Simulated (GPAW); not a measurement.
# A GW run on LiF (Griceite) in GPAW, with inputs changed

What do changed inputs do to GW on LiF (Griceite)?

Method: PBE and many-body steps on it, plane waves, in GPAW 26.7.0.

This is a report of a sequence of runs, with most program output left out.

### 1. Starting point

It takes space group Fm-3m (No. 225, cubic). The conventional cell has a = 4.028 Å, b = 4.028 Å, c = 4.028 Å, α = 90.00°, β = 90.00°, γ = 90.00°. Nearest to Li lie 6 F at 2.01 Å. Nearest to F lie 6 Li at 2.01 Å. Farther neighbours and most contacts between anions are not listed.

Structure file:

```xyz
2
Lattice="0.0000 2.0140 2.0140 2.0140 0.0000 2.0140 2.0140 2.0140 0.0000" Properties=species:S:1:pos:R:3 pbc="T T T"
Li    0.0000    0.0000    0.0000
F     2.0140    2.0140    2.0140
```

The cell and positions come from the Crystallography Open Database and are kept as given unless a step says otherwise.

### 2. Base

This step: GPAW 26.7.0; G0W0 on PBE, plane waves, PAW.

G0W0 replaces the xc potential by the self-energy, built once from these orbitals. Only a window of levels is corrected, while the sums run over the empty bands that the input names.

Contents of run.py:

```python
import json
import numpy as np
from gpaw.mpi import world
from gpaw.response.g0w0 import G0W0

gw = G0W0('full.gpw',
    filename='gw',
    kpts=[0],
    bands=(2, 6),
    ecut=175,
    nbands=85,
    integrate_gamma='WS',
    ppa=True)
gw.calculate()
res = {mode: {k: v for k, v in r.items() if k != 'sigma_eskwn'}
       for mode, r in gw.all_results.items()}

if world.rank == 0:
    with open('result.json', 'w') as f:
        json.dump(res, f, default=lambda x: x.tolist())
```

The run is started by

```sh
$ mpirun -n 8 gpaw python run.py
```

The job ended after 61 s (8 MPI ranks of Intel Xeon 6975P-C (Granite Rapids), shared host; peak memory 1.8 GiB).

Numbers from this step:

* G0W0 gap on the points computed: 13.30 eV
* least direct G0W0 gap on the computed points: 13.30 eV
* Z at the valence top: 0.8192
* Z at the conduction bottom: 0.8912
* starting gap on the mesh: 9.070 eV
* k of the valence top: 0, 0, 0
* k of the conduction bottom: 0, 0, 0

The gap on the mesh goes from 9.07 eV to 13.30 eV, a correction of +4.23 eV.

### 3. Wider window of levels

run.py, as its differences from that of step 2:

```diff
@@ -8,3 +8,3 @@
     kpts=[0],
-    bands=(2, 6),
+    bands=(0, 8),
     ecut=175,
```

The run is started by

```sh
$ mpirun -n 8 gpaw python run.py
```

Wall time 66 s (8 MPI ranks); peak memory 1.6 GiB.

Numbers from this step:

```yaml
g0w0_gap_on_the_points_computed: 13.30 eV
least_direct_g0w0_gap_on_the_computed_points: 13.30 eV
z_at_the_valence_top: 0.8192
z_at_the_conduction_bottom: 0.8912
starting_gap_on_the_mesh: 9.070 eV
k_of_the_valence_top: 0, 0, 0
k_of_the_conduction_bottom: 0, 0, 0
```

Against G0W0 in GPAW (8×8×8 mesh, 85 bands, screening to 175 eV, Godby-Needs plasmon pole), the gap moves by +0.000 eV.

### 4. Fit frequency of the plasmon pole

run.py, as its differences from that of step 3:

```diff
@@ -8,3 +8,3 @@
     kpts=[0],
-    bands=(0, 8),
+    bands=(2, 6),
     ecut=175,
@@ -12,3 +12,4 @@
     integrate_gamma='WS',
-    ppa=True)
+    ppa=True,
+    E0=15.0)
 gw.calculate()
```

The run is started by

```sh
$ mpirun -n 8 gpaw python run.py
```

Elapsed: 48 s, on 8 MPI ranks; peak memory 1.6 GiB.

This step gave:

```
G0W0 gap on the points computed              : 13.24 eV
least direct G0W0 gap on the computed points : 13.24 eV
starting gap on the mesh                     : 9.070 eV
k of the valence top                         : 0, 0, 0
k of the conduction bottom                   : 0, 0, 0
```

Against G0W0 in GPAW (8×8×8 mesh, 85 bands, screening to 175 eV, Godby-Needs plasmon pole), the gap moves by −0.058 eV.

### 5. Low response cutoff

run.py, as its differences from that of step 4:

```diff
@@ -9,7 +9,6 @@
     bands=(2, 6),
-    ecut=175,
+    ecut=20,
     nbands=85,
     integrate_gamma='WS',
-    ppa=True,
-    E0=15.0)
+    ppa=True)
 gw.calculate()
```

The run is started by

```sh
$ mpirun -n 8 gpaw python run.py
```

It took 41 s on 8 MPI ranks; peak memory 1.9 GiB.

Numbers from this step:

```
G0W0 gap on the points computed              : 14.66 eV
least direct G0W0 gap on the computed points : 14.66 eV
Z at the valence top                         : 0.8811
Z at the conduction bottom                   : 0.8968
starting gap on the mesh                     : 9.070 eV
k of the valence top                         : 0, 0, 0
k of the conduction bottom                   : 0, 0, 0
```

### 6. Treatment of q = 0

run.py, as its differences from that of step 5:

```diff
@@ -9,5 +9,5 @@
     bands=(2, 6),
-    ecut=20,
+    ecut=175,
     nbands=85,
-    integrate_gamma='WS',
+    integrate_gamma='reciprocal',
     ppa=True)
```

The run is started by

```sh
$ mpirun -n 8 gpaw python run.py
```

Elapsed: 50 s, on 8 MPI ranks; peak memory 1.7 GiB.

Numbers from this step:

```yaml
g0w0_gap_on_the_points_computed: 13.52 eV
least_direct_g0w0_gap_on_the_computed_points: 13.52 eV
starting_gap_on_the_mesh: 9.070 eV
k_of_the_valence_top: 0, 0, 0
k_of_the_conduction_bottom: 0, 0, 0
```

Against G0W0 in GPAW (8×8×8 mesh, 85 bands, screening to 175 eV, Godby-Needs plasmon pole), the gap moves by +0.224 eV.

### 7. Response cutoff of 2 eV

run.py, as its differences from that of step 6:

```diff
@@ -9,5 +9,5 @@
     bands=(2, 6),
-    ecut=175,
-    nbands=85,
-    integrate_gamma='reciprocal',
+    ecut=2,
+    nbands=24,
+    integrate_gamma='WS',
     ppa=True)
```

The run is started by

```sh
$ mpirun -n 8 gpaw python run.py
```

Wall time 14 s (8 MPI ranks); peak memory 1.6 GiB.

The run stopped with an error after 14 s.

The program's words: ValueError: zero-size array to reduction operation maximum which has no identity

The fault put into this input: response cutoff of 2 eV.

### 8. No empty band in the sums

run.py, as its differences from that of step 7:

```diff
@@ -9,4 +9,4 @@
     bands=(2, 6),
-    ecut=2,
-    nbands=24,
+    ecut=175,
+    nbands=4,
     integrate_gamma='WS',
```

The run is started by

```sh
$ mpirun -n 8 gpaw python run.py
```

The job ended after 8.9 s (8 MPI ranks; peak memory 1.8 GiB).

The run ended normally, though the input holds a fault or crude settings.

The fault put into this input: no empty band in the sums.

### 9. Side by side

Times are wall times on 8 MPI ranks of Intel Xeon 6975P-C (Granite Rapids), shared host, good to a factor of about two.

```csv
run,mesh,bands,screening cutoff (eV),DFT gap (eV),gap on the mesh (eV),direct (eV),time
base,8×8×8,85,175,9.070,13.301,13.301,61 s
wider window of levels,8×8×8,85,175,9.070,13.301,13.301,66 s
fit frequency of the plasmon pole,8×8×8,85,175,9.070,13.243,13.243,48 s
low response cutoff,8×8×8,85,20,9.070,14.660,14.660,41 s
treatment of q = 0,8×8×8,85,175,9.070,13.525,13.525,50 s
```

### 10. Outcome

| Quantity | Value |
| --- | --- |
| base | 13.301 eV |
| wider window of levels | 13.301 eV |
| fit frequency of the plasmon pole | 13.243 eV |
| low response cutoff | 14.660 eV |
| treatment of q = 0 | 13.525 eV |
| known limits | not at the basis limit |

What this shows: Wider window of levels: no change against base (keys changed: bands). Fit frequency of the plasmon pole: −0.058 eV against base (keys changed: E0). Low response cutoff: +1.360 eV against base (keys changed: ecut_chi). Treatment of q = 0: +0.224 eV against base (keys changed: integrate_gamma). Bands and cutoff are finite, so the gap is not at the basis limit. The miss can reach some tenths of an eV and take either sign; the mesh is an error of its own. These stock PAW sets were not made for GW. In the G0W0 runs levels were corrected at 1 k point alone, so a gap called «on the mesh» is the least over those, and an edge elsewhere would be missed.

[Paths, hosts, dates, memory and timing lines, banners, echoed tables and standing remarks are left out of the program output.]

[Logs are printed without paths, hosts, clocks, repeated set-up lines and the standing remarks that a program may print on its own settings, such as how far it seeks lower states.]

[Runs of the session that timed out or met a known fault of the program may be left out.]

[Hosts, paths, dates, database ids (printed as entryN), source tags and the programs' standing remarks are cut or masked in the printed files.]
